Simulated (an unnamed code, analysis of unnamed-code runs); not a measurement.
## V_Si-N_Si (−1) in a 216-atom cell of Si (Fd-3m)

How does the lattice of Si (Fd-3m) respond to V_Si-N_Si at charge −1, and which states lie at the filling edge? The model is a cell of 216 host atoms with 1 site emptied and 1 N put on a site of the host.

Method: plane-wave PAW DFT, r2SCAN; relaxation and single points of a defect supercell at fixed charge in a uniform background, in the unnamed code.

## Step 1: The structure

The cell holds 215 atoms: 214 Si and 1 N. Its edges and angles: a = 16.333 Å, b = 16.333 Å, c = 16.333 Å, α = 90.0°, β = 90.0°, γ = 90.0°. It derives from Si (space group Fd-3m). Nearest the centre at fractional (0.375, 0.375, 0.375): N105 at 1.18 Å, Si16 at 2.97 Å, Si78 at 2.97 Å, Si31 at 2.97 Å, Si106 at 2.97 Å, Si108 at 2.97 Å, Si107 at 2.97 Å, Si35 at 4.03 Å. The cell carries charge −1.

Known beforehand: the electronic dielectric constant, 13.32, and the static one, 13.32, computed on the host (DFPT, PBEsol, on the r2SCAN cell), and a cell off the functional's own equilibrium shifts the ionic part.

The cell's shortest repeat is 16.3 Å.

## Step 2: Geometry, r2SCAN

Random displacements of about 0.05 Å break the site symmetry at the start, so that the relaxation can reach a distorted minimum if there is one. Forces are taken at the zone centre alone. The cell holds 1 electron more than the neutral one, with a uniform background that keeps it neutral on the whole.

The input, qm1.relax_smeared/input.yaml:

```yaml
crystal:
  lattice:
    - [5.44424623, 0.0, 0.0]
    - [0.0, 5.44424623, 0.0]
    - [0.0, 0.0, 5.44424623]
  atoms:
    - { symbol: Si, position: [0.0, 0.0, 0.0] }
    - { symbol: Si, position: [0.0, 0.5, 0.5] }
    - { symbol: Si, position: [0.5, 0.0, 0.5] }
    - { symbol: Si, position: [0.5, 0.5, 0.0] }
    - { symbol: Si, position: [0.25, 0.25, 0.25] }
    - { symbol: Si, position: [0.25, 0.75, 0.75] }
    - { symbol: Si, position: [0.75, 0.25, 0.75] }
    - { symbol: Si, position: [0.75, 0.75, 0.25] }
  supercell: [3, 3, 3]
  defects: [{ vacancy: 108 }, { substitution: { at: 104, symbol: "N" } }]
total_charge: -1
basis:
  ecutwfc: 500
  xc_grid: 2
hamiltonian:
  xc: r2scan
kpoints:
  mp_grid: { grid: [1, 1, 1] }
scf:
  occupations: { method: fermi_dirac, width: 0.01 }
  max_iter: 60
output:
  forces: true
  charged_corrections:
    epsilon: 13.32
    static_epsilon: 13.32
    defect_position: [0.375, 0.375, 0.375]
relax:
  f_tol: 0.01
  max_steps: 80
  random_displacement: { amplitude: 0.05, seed: 4211 }
checkpoint:
  write: "../qm1.relax_smeared.run"
  compress: false
  write_wavefunctions: true
  write_every: 100000
```

Launch:

```console
$ dft run input.yaml --threads 12 --pin off --max-ram 56524MiB --backend cuda --events-out ev --progress --plain --runs-dir out
```

What it wrote:

```text
[... repeated set-up lines and file paths are left out, and long positions are rounded to six places ...]
Engine: dft, aarch64-unknown-linux-gnu
[...]
Pseudopotential: Si, paw, valence charge 4, recommended cutoff 500 eV (meta_gga), Si.paw
Pseudopotential: N, paw, valence charge 5, recommended cutoff 500 eV (meta_gga), N.paw
Functional definition: r2SCAN
[...]
Crystal: 215 atoms, lattice volume = 4356.894 Å³
Basis set: ecut = 500 eV, 110699 PW (Γ), exchange–correlation on 240×240×240 points (8 copies of the dense FFT grid, shifted against one another)
Bands: 646, of which v1, the nominal top of the filled ones, is band 431 counted from 1 (430 counted from 0)
[...]
k-points: 1
[...]
relax step   1: F+E_penalty+E_count = -137124.96016819 eV  Δ(F+E_penalty+E_count) = +0.000e0 eV  max|allowed force component| = 1.982e0 eV/Å  Δτ_max = 0.0000 Å  (12 SCF iters, dr2 threshold 2.50e-6 eV [...]
[... the SCF cycles and remarks between the steps are left out from here to the last step ...]
relax step   9: F+E_penalty+E_count = -137132.52912761 eV  Δ(F+E_penalty+E_count) = +7.959e-3 eV  max|allowed force component| = 3.863e-1 eV/Å  Δτ_max = 0.1470 Å  (6 SCF iters, dr2 threshold 7.95e-6 e [...]
relax step  10: F+E_penalty+E_count = -137132.55226897 eV  Δ(F+E_penalty+E_count) = -1.518e-2 eV  max|allowed force component| = 5.894e-2 eV/Å  Δτ_max = 0.0718 Å  (8 SCF iters, accepted)
[...]
relax step  13: F+E_penalty+E_count = -137132.55756916 eV  Δ(F+E_penalty+E_count) = -1.955e-4 eV  max|allowed force component| = 7.353e-3 eV/Å  Δτ_max = 0.0068 Å  (5 SCF iters, accepted)
[...]
SCF converged after 2 iterations
[...]
```

The job ended after 28 s (1 × NVIDIA GB200 with 12 threads of Arm Neoverse V2, shared host; peak memory 3.7 GiB).

Step by step:

| step | energy less that of the first step (eV) | largest force component (eV/Å) |
| --- | --- | --- |
| 1 | 0.0000 | 1.9817 |
| 3 | -6.8681 | 0.6900 |
| 5 | -7.3276 | 0.3604 |
| 7 | -7.5118 | 0.3561 |
| 9 | -7.5690 | 0.3863 |
| 11 | -7.5968 | 0.0179 |
| 13 | -7.5974 | 0.0074 |

Relaxation step 9 was tried and not accepted.

The atoms that moved most (Å, from the sites as typed, ahead of the random displacement, the mean shift of all atoms taken out):

```csv
atom,dx,dy,dz,length
Si108,-0.276,-0.298,0.573,0.703
N105,-0.335,-0.335,-0.332,0.578
Si16,0.137,0.139,-0.358,0.407
Si31,0.140,-0.344,0.153,0.401
Si78,-0.344,0.140,0.152,0.401
Si107,0.068,0.264,-0.265,0.380
Si106,0.252,0.058,-0.253,0.361
Si102,0.013,-0.178,0.227,0.288
```

The largest force component ends at 0.0074 eV/Å, within the tolerance of 0.01 eV/Å. The energy fell by 7.60 eV, counted from the randomly displaced start.

Neighbours of the ideal centre at the end:

| atom | distance (Å) |
| --- | --- |
| N105 | 1.761 |
| Si108 | 2.481 |
| Si78 | 2.702 |
| Si31 | 2.708 |
| Si16 | 2.714 |
| Si107 | 2.782 |
| Si106 | 2.791 |
| Si102 | 3.767 |
| Si103 | 3.774 |
| Si86 | 3.776 |
| Si39 | 3.796 |
| Si82 | 3.817 |
| Si35 | 3.825 |
| Si99 | 3.826 |

Among the atoms that came to bonding distance: Si16–N105 1.83 Å (from 2.36); Si31–N105 1.84 Å (from 2.36); Si78–N105 1.84 Å (from 2.36).

## Step 3: Single point on the relaxed structure

This run also reports how far each state near the gap is spread.

The input, qm1.point/input.yaml:

```yaml
crystal:
  checkpoint: "../qm1.relax_smeared.run"
  host: checkpoint
total_charge: -1
basis:
  ecutwfc: 500
  xc_grid: 2
hamiltonian:
  xc: r2scan
kpoints:
  mp_grid: { grid: [1, 1, 1] }
scf:
  occupations: { method: fermi_dirac, width: 0.01 }
  max_iter: 60
output:
  forces: true
  eigenvalues: true
  charged_corrections:
    epsilon: 13.32
    static_epsilon: 13.32
    defect_position: [0.375, 0.375, 0.375]
  eigenstates: { localisation: true }
  populations: true
  band_densities: [{ bands: [v1, v1] }, { bands: [c1, c1] }]
  write_density: true
  write_potential: true
  volumetric_format: npy
checkpoint:
  read: "../qm1.relax_smeared.run"
  write: "../qm1.point.run"
  compress: false
  write_wavefunctions: false
  write_every: 100000
```

What it wrote:

```text
crystal.checkpoint: the structure is that of <dir>, a `relax` run, at its step 13: its result, under r2scan at a charge of -1 e; 215 atoms read, 0 with a starting moment; crystal.structure_sha256 for  [...]
[...]
Crystal: 215 atoms, lattice volume = 4356.894 Å³
Basis set: ecut = 500 eV, 110699 PW (Γ), exchange–correlation on 240×240×240 points (8 copies of the dense FFT grid, shifted against one another)
Bands: 646, of which v1, the nominal top of the filled ones, is band 431 counted from 1 (430 counted from 0)
[...]
k-points: 1
[...]
SCF iter   2: F=-137132.557569 eV  HF=-137132.557569 eV  |F-HF|=6.52e-9  |Δ(HF+E_count)|=   9.14e-9  Δρ=3.82e-7  dr2=6.99e-9  dr2_τ=6.28e-11  ethr=1.87e-12  ⟨swp⟩=8.0  Hψ=3041  notcnv=0
SCF 1 converged in 2 iterations: F = -137132.557569 eV  dr2 = 6.99e-9
[...]
SCF converged after 2 iterations
Free energy (F): -137132.557569 eV
[...]
Fermi energy:    6.597250 eV
[...]
--- Forces (eV/Å), atoms counted from 1 ---
[...]
spilling = 0.009954 (of n_electrons = 862.000000)
--- Band densities, each state counted as filled ---
[...]
```

Wall time 9.2 s (1 × NVIDIA GB200 with 12 threads); peak memory 2.9 GiB; 36 s of CPU time.

From eigenstates.tsv, first k-point; energies on the run's zero. The participation number counts the atoms that a state is spread over, of 215; bands count from 0.

```
spin  band  energy (eV)  occupation  participation  largest share on  share
both   425        5.475        2.00          150.6              Si20   0.01
both   426        5.555        2.00          107.9             Si128   0.02
both   427        5.903        2.00          153.4             Si106   0.03
both   428        5.949        2.00          196.0             Si116   0.01
both   429        6.037        2.00          209.3              N105   0.01
both   430        6.382        2.00           20.9             Si106   0.14
both   431        6.812        0.00          112.3              Si16   0.03
both   432        6.904        0.00           83.7             Si108   0.06
both   433        6.912        0.00          166.6              Si24   0.01
both   434        6.928        0.00          169.9               Si5   0.01
both   435        6.939        0.00          171.3             Si199   0.01
```

Under r2SCAN at the zone centre alone, the highest filled state is spread over 21 of 215 atoms, and the lowest empty one, 0.43 eV above it, is spread over 112 of 215 atoms.

From the caveats of place-levels on the r2SCAN run of this state at the zone centre alone, each cut to its opening words:

- charge −1: it parts from the run at its places by a charge that spreads by about 2.9 Å along one vector (2.8 Å or more is wide), by its potential at epsilon 13.32, taken [...]
- charge −1: its only k-point is the zone centre, where a defect's energies can be off by tenths of an eV or more
- charge −1: its displacements don't fall off away from the defect: farther atoms stand 0.022 Å off the host's places

## Step 4: Results

- charge: −1
- total moment: none, the run has no spin polarisation
- energy over the lowest state of this charge, uncorrected: 0.05 eV
- energy gained in the first finished relaxation of this state as set up: 7.60 eV, from the randomly displaced start
- largest displacement from the ideal sites: 0.70 Å
- atoms nearest to the centre: N 1.76, Si 2.48, Si 2.70, Si 2.71, Si 2.71, Si 2.78, Si 2.79 Å
- correction by place-levels, image charge and alignment (r2SCAN): 0.17 eV
- highest filled state at the first k-point: spread over 21 of 215 atoms
- lowest empty state at the first k-point: 0.43 eV above it, spread over 112 of 215 atoms

At charge −1 the cell relaxes by 7.60 eV from its start (a figure that depends in part on that start) in its first finished relaxation; after the last one (r2SCAN) atoms stand up to 0.70 Å from the ideal sites; at the first k-point the highest filled state is spread over 21 of 215 atoms and the lowest empty one lies 0.43 eV above it. place-levels (r2SCAN) holds charge −1 at 2 μB (lowest) and 0 μB (0.05 eV over the lowest), and puts (0/−1) at 0.61 eV above the valence top, with a gap of 0.77 eV. Another run of this charge, with another spin or start, lies 0.05 eV lower under r2SCAN at the zone centre alone, a margin that sampling or further relaxation can turn. The energy fell by 7.597 eV from the randomly displaced start; against the sites as typed, Si108 ends farthest off, by 0.70 Å, once the mean shift is taken out. What this leaves open: r2SCAN makes the gap too small and tends to spread out bound carriers.

[Logs are printed without paths, hosts, clocks, repeated set-up lines and the standing remarks that a program may print on its own settings, such as how far it seeks lower states.]

[Hosts, paths, dates, database ids (printed as entryN), source tags and the programs' standing remarks are cut or masked in the printed files.]

[A defect's name tells the site on which it was built; relaxed atoms can leave that site.]

[For some hosts the program warned that the k-mesh of the response run may be too coarse for force constants and the static dielectric constant; such warnings are not shown here.]
